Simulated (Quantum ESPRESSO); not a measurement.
# Angle-resolved view of monolayer ZrBrN, part 3 of 7

Wanted: the bands by layer, the work function or ionisation potential, and valence spectra of monolayer ZrBrN.

Quantum ESPRESSO 7.5; DFT, PBEsol, plane waves, ultrasoft GBRV pseudopotentials, scalar-relativistic.

So far, gap on the k-mesh (eV): step 2 (the crystal that the slab is cut from) 1.60.

## (4) Self-consistent run

The self-consistent run comes first.

scf.in

```
&control
  calculation = 'scf'
  prefix = 'pes'
  outdir = './tmp'
  pseudo_dir = './pp'
  tprnfor = .true.
/
&system
  ibrav = 0
  nat = 6
  ntyp = 3
  ecutwfc = 40.0
  ecutrho = 200.0
  occupations = 'smearing'
  nbnd = 32
  smearing = 'fd'
  degauss = 0.00147
/
&electrons
  conv_thr = 3.6e-08
  mixing_beta = 0.3
  electron_maxstep = 120
  mixing_mode = 'local-TF'
/
ATOMIC_SPECIES
Br 79.9040 br_pbesol_v1.4.uspp.F.UPF
Zr 91.2240 zr_pbesol_v1.uspp.F.UPF
N 14.0070 n_pbesol_v1.2.uspp.F.UPF
CELL_PARAMETERS angstrom
 3.599180460 -0.000000000 0.000000000
 -1.799590230 3.116981710 0.000000000
 0.000000000 0.000000000 21.555178570
ATOMIC_POSITIONS crystal
Br 0.000000000 0.000000000 0.650807710
Zr 0.333333330 0.666666670 0.559987440
N 0.666666670 0.333333330 0.539932020
N 0.333333330 0.666666670 0.460067980
Zr 0.666666670 0.333333330 0.440012560
Br 0.000000000 0.000000000 0.349192290
K_POINTS automatic
12 12 1 0 0 0
```

The run is started by

```bash
$ OMP_NUM_THREADS=1 mpirun -n 4 pw.x -nk 4 -in scf.in > scf.out
```

What it wrote:

```text
[banner, memory and clock lines left out]
Program PWSCF v.7.5 starts

          URL

     Message from routine setup:
     using ibrav=0 with symmetry is DISCOURAGED, use correct ibrav instead

     G-vector sticks info

     bravais-lattice index     =            0
     lattice parameter (alat)  =       6.8015  a.u.
     unit-cell volume          =    1631.8720 (a.u.)^3
     number of atoms/cell      =            6
     number of atomic types    =            3
     number of electrons       =        48.00
     number of Kohn-Sham states=           32
     kinetic-energy cutoff     =      40.0000  Ry
     charge density cutoff     =     200.0000  Ry
     scf convergence threshold =      3.6E-08
     mixing beta               =       0.3000
     number of iterations used =            8  local-TF  mixing
     Exchange-correlation= SLA  PW   PSX  PSC
                           (   1   4  10   8   0   0   0)

     celldm(1)=   6.801465  celldm(2)=   0.000000  celldm(3)=   0.000000
     celldm(4)=   0.000000  celldm(5)=   0.000000  celldm(6)=   0.000000

     crystal axes: (cart. coord. in units of alat)
               a(1) = (   1.000000  -0.000000   0.000000 )
               a(2) = (  -0.500000   0.866025   0.000000 )
               a(3) = (   0.000000   0.000000   5.988913 )

     reciprocal axes: (cart. coord. in units 2 pi/alat)
               b(1) = (  1.000000  0.577350 -0.000000 )
               b(2) = (  0.000000  1.154701 -0.000000 )
               b(3) = ( -0.000000 -0.000000  0.166975 )

     PseudoPot. # 1 for Br read from file:
     ./pp/br_pbesol_v1.4.uspp.F.UPF
     Pseudo is Ultrasoft + core correction, Zval =  7.0
     Generated by new atomic code, or converted to UPF format
     Using radial grid of  879 points,  6 beta functions with:
                l(1) =   0
                l(2) =   0
                l(3) =   1
                l(4) =   1
                l(5) =   2
                l(6) =   2
     Q(r) pseudized with  8 coefficients,  rinner =    1.200   1.200   1.200
                                                       1.200   1.200

     PseudoPot. # 2 for Zr read from file:
     ./pp/zr_pbesol_v1.uspp.F.UPF
     Pseudo is Ultrasoft + core correction, Zval = 12.0
     Generated by new atomic code, or converted to UPF format
     Using radial grid of  887 points,  6 beta functions with:
                l(1) =   0
                l(2) =   0
                l(3) =   1
                l(4) =   1
                l(5) =   2
                l(6) =   2
     Q(r) pseudized with  6 coefficients,  rinner =    1.200   1.200   1.200
                                                       1.200   1.200

     PseudoPot. # 3 for N  read from file:
     ./pp/n_pbesol_v1.2.uspp.F.UPF
     Pseudo is Ultrasoft + core correction, Zval =  5.0
     Generated by new atomic code, or converted to UPF format
     Using radial grid of  729 points,  4 beta functions with:
                l(1) =   0
                l(2) =   0
                l(3) =   1
                l(4) =   1
     Q(r) pseudized with  8 coefficients,  rinner =    0.900   0.900   0.900

     atomic species   valence    mass     pseudopotential
     Br                7.00    79.90400     Br( 1.00)
     Zr               12.00    91.22400     Zr( 1.00)
     N                 5.00    14.00700     N ( 1.00)

     12 Sym. Ops., with inversion, found

   Cartesian axes

     site n.     atom                  positions (alat units)
         1        Br     tau(   1) = (   0.0000000   0.0000000   3.8976307  )
         2        Zr     tau(   2) = (  -0.0000000   0.5773503   3.3537160  )
         3        N      tau(   3) = (   0.5000000   0.2886751   3.2336059  )
         4        N      tau(   4) = (  -0.0000000   0.5773503   2.7553071  )
         5        Zr     tau(   5) = (   0.5000000   0.2886751   2.6351969  )
         6        Br     tau(   6) = (   0.0000000   0.0000000   2.0912822  )

     number of k points=    19  Fermi-Dirac smearing, width (Ry)=  0.0015
                       cart. coord. in units 2pi/alat
        k(    1) = (   0.0000000   0.0000000   0.0000000), wk =   0.0138889
        k(    2) = (   0.0000000   0.0962250   0.0000000), wk =   0.0833333
        k(    3) = (   0.0000000   0.1924501   0.0000000), wk =   0.0833333
        k(    4) = (   0.0000000   0.2886751   0.0000000), wk =   0.0833333
        k(    5) = (   0.0000000   0.3849002   0.0000000), wk =   0.0833333
        k(    6) = (   0.0000000   0.4811252   0.0000000), wk =   0.0833333
        k(    7) = (   0.0000000  -0.5773503   0.0000000), wk =   0.0416667
        k(    8) = (   0.0833333   0.1443376   0.0000000), wk =   0.0833333
        k(    9) = (   0.0833333   0.2405626   0.0000000), wk =   0.1666667
        k(   10) = (   0.0833333   0.3367877   0.0000000), wk =   0.1666667
        k(   11) = (   0.0833333   0.4330127   0.0000000), wk =   0.1666667
        k(   12) = (   0.0833333   0.5292377   0.0000000), wk =   0.1666667
        k(   13) = (   0.1666667   0.2886751   0.0000000), wk =   0.0833333
        k(   14) = (   0.1666667   0.3849002   0.0000000), wk =   0.1666667
        k(   15) = (   0.1666667   0.4811252   0.0000000), wk =   0.1666667
        k(   16) = (   0.1666667   0.5773503   0.0000000), wk =   0.0833333
        k(   17) = (   0.2500000   0.4330127   0.0000000), wk =   0.0833333
        k(   18) = (   0.2500000   0.5292377   0.0000000), wk =   0.1666667
        k(   19) = (   0.3333333   0.5773503   0.0000000), wk =   0.0277778

     Dense  grid:    78147 G-vectors     FFT dimensions: (  32,  32, 192)

     Smooth grid:    55887 G-vectors     FFT dimensions: (  27,  27, 180)

     Initial potential from superposition of free atoms

     starting charge      47.9960, renormalised to      48.0000

     negative rho (up, down):  1.240E-01 0.000E+00
     Starting wfcs are   42 randomized atomic wfcs

     per-process dynamical memory:    81.0 Mb

     Self-consistent Calculation

     iteration #  1     ecut=    40.00 Ry     beta= 0.30
     Davidson diagonalization with overlap
     ethr =  1.00E-02,  avg # of iterations =  2.0

     negative rho (up, down):  1.237E-01 0.000E+00

     total energy              =    -320.34239529 Ry
     estimated scf accuracy    <       2.18963228 Ry

     iteration #  2     ecut=    40.00 Ry     beta= 0.30
     Davidson diagonalization with overlap
     ethr =  4.56E-03,  avg # of iterations =  1.1

     negative rho (up, down):  1.251E-01 0.000E+00

     total energy              =    -320.08280014 Ry
     estimated scf accuracy    <       1.03163364 Ry

     iteration #  3     ecut=    40.00 Ry     beta= 0.30
[...]
iteration #  7     ecut=    40.00 Ry     beta= 0.30
     Davidson diagonalization with overlap
     ethr =  1.07E-04,  avg # of iterations =  1.4

     negative rho (up, down):  1.304E-01 0.000E+00

     total energy              =    -320.23336762 Ry
     estimated scf accuracy    <       0.04215418 Ry

     iteration #  8     ecut=    40.00 Ry     beta= 0.30
     Davidson diagonalization with overlap
     ethr =  8.78E-05,  avg # of iterations =  2.3

     negative rho (up, down):  1.287E-01 0.000E+00

     total energy              =    -320.24094458 Ry
     estimated scf accuracy    <       0.00249064 Ry

     iteration #  9     ecut=    40.00 Ry     beta= 0.30
     Davidson diagonalization with overlap
     ethr =  5.19E-06,  avg # of iterations =  8.8

     negative rho (up, down):  1.286E-01 0.000E+00

     total energy              =    -320.24084187 Ry
     estimated scf accuracy    <       0.00242229 Ry

     iteration # 10     ecut=    40.00 Ry     beta= 0.30
     Davidson diagonalization with overlap
     ethr =  5.05E-06,  avg # of iterations =  3.9

     negative rho (up, down):  1.315E-01 0.000E+00

     total energy              =    -320.24106257 Ry
     estimated scf accuracy    <       0.00185126 Ry

     iteration # 11     ecut=    40.00 Ry     beta= 0.30
     Davidson diagonalization with overlap
     ethr =  3.86E-06,  avg # of iterations =  4.3

     negative rho (up, down):  1.330E-01 0.000E+00

     total energy              =    -320.24094638 Ry
     estimated scf accuracy    <       0.00075475 Ry

     iteration # 12     ecut=    40.00 Ry     beta= 0.30
     Davidson diagonalization with overlap
     ethr =  1.57E-06,  avg # of iterations =  5.6

     negative rho (up, down):  1.303E-01 0.000E+00

     total energy              =    -320.24104083 Ry
     estimated scf accuracy    <       0.00007244 Ry

     iteration # 13     ecut=    40.00 Ry     beta= 0.30
     Davidson diagonalization with overlap
     ethr =  1.51E-07,  avg # of iterations =  6.6

     negative rho (up, down):  1.300E-01 0.000E+00

     total energy              =    -320.24103449 Ry
     estimated scf accuracy    <       0.00022096 Ry

     iteration # 14     ecut=    40.00 Ry     beta= 0.30
     Davidson diagonalization with overlap
     ethr =  1.51E-07,  avg # of iterations =  5.7

     negative rho (up, down):  1.300E-01 0.000E+00

     total energy              =    -320.24108856 Ry
     estimated scf accuracy    <       0.00001528 Ry

     iteration # 15     ecut=    40.00 Ry     beta= 0.30
     Davidson diagonalization with overlap
     ethr =  3.18E-08,  avg # of iterations =  2.0

     negative rho (up, down):  1.301E-01 0.000E+00

     total energy              =    -320.24109213 Ry
     estimated scf accuracy    <       0.00000167 Ry

     iteration # 16     ecut=    40.00 Ry     beta= 0.30
     Davidson diagonalization with overlap
     ethr =  3.47E-09,  avg # of iterations =  5.2

     negative rho (up, down):  1.301E-01 0.000E+00

     total energy              =    -320.24109283 Ry
     estimated scf accuracy    <       0.00000043 Ry

     iteration # 17     ecut=    40.00 Ry     beta= 0.30
     Davidson diagonalization with overlap
     ethr =  8.99E-10,  avg # of iterations =  2.2

     negative rho (up, down):  1.301E-01 0.000E+00

     End of self-consistent calculation

          k = 0.0000 0.0000 0.0000 (  6947 PWs)   bands (ev):

   -47.5694 -47.5083 -26.0057 -25.5879 -25.5879 -25.5074 -25.4954 -25.4954
   -14.3233 -14.1381 -12.6149 -12.2615  -3.5760  -3.5760  -3.5113  -3.0105
    -3.0105  -2.8964  -1.8300  -0.1505  -0.1505  -0.0239  -0.0239   0.4554
     3.1706   3.1706   3.8112   4.2817   4.2817   4.6426   5.6806   6.1558

          k = 0.0000 0.0962 0.0000 (  6922 PWs)   bands (ev):

   -47.5665 -47.5072 -26.0010 -25.6334 -25.5958 -25.5206 -25.4998 -25.4948
   -14.2644 -14.0963 -12.5846 -12.2265  -3.7505  -3.5199  -3.5153  -3.1196
    -2.8934  -2.6597  -1.6967  -0.5590  -0.3889  -0.2719  -0.0818   0.4900
     3.2379   3.2945   3.8007   4.3425   4.6048   4.8394   5.9214   6.2690

          k = 0.0000 0.1925 0.0000 (  6928 PWs)   bands (ev):

   -47.5584 -47.5045 -25.9923 -25.7319 -25.6171 -25.5823 -25.5122 -25.4863
   -14.1069 -13.9837 -12.4980 -12.1322  -3.9660  -3.5608  -3.3440  -3.2472
    -2.5613  -2.3550  -1.4846  -1.3452  -1.0404  -0.5383  -0.2557   0.3232
     3.3872   3.4877   4.0102   4.4925   5.2215   5.3329   6.3292   6.5891

          k = 0.0000 0.2887 0.0000 (  6974 PWs)   bands (ev):

   -47.5468 -47.5012 -25.9960 -25.8510 -25.6454 -25.6440 -25.5295 -25.4919
   -13.9022 -13.8323 -12.3676 -12.0085  -4.1052  -3.5514  -3.2739  -3.1016
    -2.5824  -2.0701  -2.0105  -1.4512  -1.2505  -0.8253  -0.4736   0.0361
     3.5465   3.7308   4.3029   4.6649   5.5475   5.9983   6.2861   6.7307

          k = 0.0000 0.3849 0.0000 (  6980 PWs)   bands (ev):

[...]
k = 0.0000 0.4811 0.0000 (  7008 PWs)   bands (ev):

[...]
k = 0.0000-0.5774 0.0000 (  7002 PWs)   bands (ev):

[...]
k = 0.0833 0.1443 0.0000 (  6943 PWs)   bands (ev):

[...]
k = 0.0833 0.2406 0.0000 (  6958 PWs)   bands (ev):

[...]
k = 0.0833 0.3368 0.0000 (  6976 PWs)   bands (ev):

[...]
k = 0.0833 0.4330 0.0000 (  6970 PWs)   bands (ev):

[...]
k = 0.0833 0.5292 0.0000 (  6991 PWs)   bands (ev):

[...]
k = 0.1667 0.2887 0.0000 (  6943 PWs)   bands (ev):

[...]
k = 0.1667 0.3849 0.0000 (  6968 PWs)   bands (ev):

[...]
k = 0.1667 0.4811 0.0000 (  6972 PWs)   bands (ev):

[...]
k = 0.1667 0.5774 0.0000 (  6993 PWs)   bands (ev):

[...]
k = 0.2500 0.4330 0.0000 (  6987 PWs)   bands (ev):

[...]
k = 0.2500 0.5292 0.0000 (  6978 PWs)   bands (ev):

   -47.5116 -47.5011 -26.0376 -26.0236 -25.8277 -25.6766 -25.5922 -25.5468
   -13.4742 -13.4725 -11.8898 -11.7743  -4.0585  -3.5720  -3.2551  -2.9162
    -2.5638  -2.4826  -2.3702  -1.7907  -1.4748  -1.1635  -0.8117   0.0216
     2.3205   3.4257   4.8814   5.0238   5.3970   5.5935   6.2934   6.5256

          k = 0.3333 0.5774 0.0000 (  7017 PWs)   bands (ev):

   -47.5054 -47.5054 -26.0227 -26.0227 -25.8578 -25.6959 -25.5687 -25.5687
   -13.4530 -13.4496 -11.8069 -11.8069  -3.7871  -3.7871  -3.2525  -2.7938
    -2.7938  -2.3138  -2.2771  -1.8048  -1.8048  -1.0481  -1.0481   0.1161
     2.1333   3.2557   4.9908   4.9908   5.5456   5.6932   6.3911   6.3912

     the Fermi energy is     1.0789 ev

!    total energy              =    -320.24109291 Ry
     estimated scf accuracy    <       0.00000003 Ry
     smearing contrib. (-TS)   =      -0.00000000 Ry
     internal energy E=F+TS    =    -320.24109291 Ry

     The total energy is F=E-TS. E is the sum of the following terms:
     one-electron contribution =   -2230.25800991 Ry
     hartree contribution      =    1121.92240696 Ry
     xc contribution           =     -85.65025079 Ry
     ewald contribution        =     873.74476084 Ry

     convergence has been achieved in  17 iterations

     negative rho (up, down):  1.301E-01 0.000E+00

     Forces acting on atoms (cartesian axes, Ry/au):

     atom    1 type  1   force =    -0.00000000    0.00000000    0.00363467
     atom    2 type  2   force =     0.00000000    0.00000000    0.00243482
     atom    3 type  3   force =     0.00000000    0.00000000    0.00023421
     atom    4 type  3   force =     0.00000000    0.00000000   -0.00023421
     atom    5 type  2   force =     0.00000000    0.00000000   -0.00243482
     atom    6 type  1   force =     0.00000000   -0.00000000   -0.00363467

     Total force =     0.006196     Total SCF correction =     0.000189

     XML data file, charge density, pseudopotentials, collected wavefunctions

                                        0.00s GPU  (     505 calls)
```

Run time: 21 s. Hardware: 4 MPI ranks of AMD EPYC 9R45, shared host; 83 s of CPU time.

Numbers from this step:

| Property | Result |
| --- | --- |
| free energy | -4357.1020 eV |
| Fermi energy | 1.079 eV |
| gap on the k-mesh | 1.643 eV |

## (5) Planar potential and vacuum level

pp.x writes the bare plus Hartree potential and average.x takes its planar mean, whose flat part in the vacuum is the vacuum level.

pp.in

```
&inputpp
  prefix = 'pes'
  outdir = './tmp'
  filplot = 'v.dat'
  plot_num = 11
/
```

average.in

```
1
v.dat
1.0
400
3
3.779
```

The run is started by

```bash
$ OMP_NUM_THREADS=1 pp.x -in pp.in > pp.out
$ OMP_NUM_THREADS=1 average.x < average.in > average.out
```

What it wrote:

```text
[banner, memory and clock lines left out]
Program POST-PROC v.7.5 starts

          URL

     ./tmp/pes.save/

     IMPORTANT: XC functional enforced from input :
     Exchange-correlation= PBESOL
                           (   1   4  10   8   0   0   0)
     Any further DFT definition will be discarded
     Please, verify this is what you really want

     G-vector sticks info

     negative rho (up, down):  1.301E-01 0.000E+00

     Calling punch_plot, plot_num =  11
     Writing data to file  v.dat
     Message from routine chdens:
     namelist plot not found or invalid, exiting
```

The job ended after 2.8 s (1 MPI rank).

This step gave:

```
ionisation potential, upper face                                    : 6.222 eV
upper vacuum level less the lowest empty level (Kohn–Sham affinity) : 4.579 eV
ionisation potential, lower face                                    : 6.222 eV
```

From the valence-band maximum. Planar mean, electrostatic potential against z:

z (Å), planar mean, electrostatic potential (eV) and a bar from the least value:
```
      0.0        6.2 ############################
      0.5        6.2 ############################
      1.0        6.2 ############################
      1.5        6.2 ############################
      2.0        6.2 ############################
      2.5        6.2 ############################
      3.0        6.2 ############################
      3.5        6.2 ############################
      4.0        6.2 ############################
      4.5        6.2 ############################
      5.0        6.2 ############################
      5.5        6.2 ###########################
      6.0        5.9 ###########################
      6.5        4.4 ##########################
      7.0        0.0 ######################
      7.5        8.9 ##############################
      8.0       -1.0 #####################
      8.5       -1.0 #####################
      9.0      -10.2 ############
      9.5      -22.8 
     10.0      -16.3 #######
     10.5       -0.8 #####################
     11.0       -0.1 ######################
     11.5      -14.2 ########
     12.0      -23.3 
     12.5      -12.0 ###########
     13.0       -1.3 #####################
     13.5       -1.7 ####################
     14.0        8.8 ##############################
     14.5        0.5 ######################
     15.0        4.1 ##########################
     15.5        5.8 ###########################
     16.0        6.1 ###########################
     16.5        6.2 ############################
     17.0        6.2 ############################
     17.5        6.2 ############################
     18.0        6.2 ############################
     18.5        6.2 ############################
     19.0        6.2 ############################
     19.5        6.2 ############################
     20.0        6.2 ############################
     20.5        6.2 ############################
     21.0        6.2 ############################
     21.5        6.2 ############################
```

(Part 3 of 7 ends here.)

[Logs are printed without paths, hosts, clocks, repeated set-up lines and the standing remarks that a program may print on its own settings, such as how far it seeks lower states.]

[Hosts, paths, dates, database ids (printed as entryN), source tags and the programs' standing remarks are cut or masked in the printed files.]

[Maps of the electrostatic potential energy from the unnamed code leave out the sawtooth potential of an applied field or a dipole correction, so their vacuum need not be flat; work functions include it.]
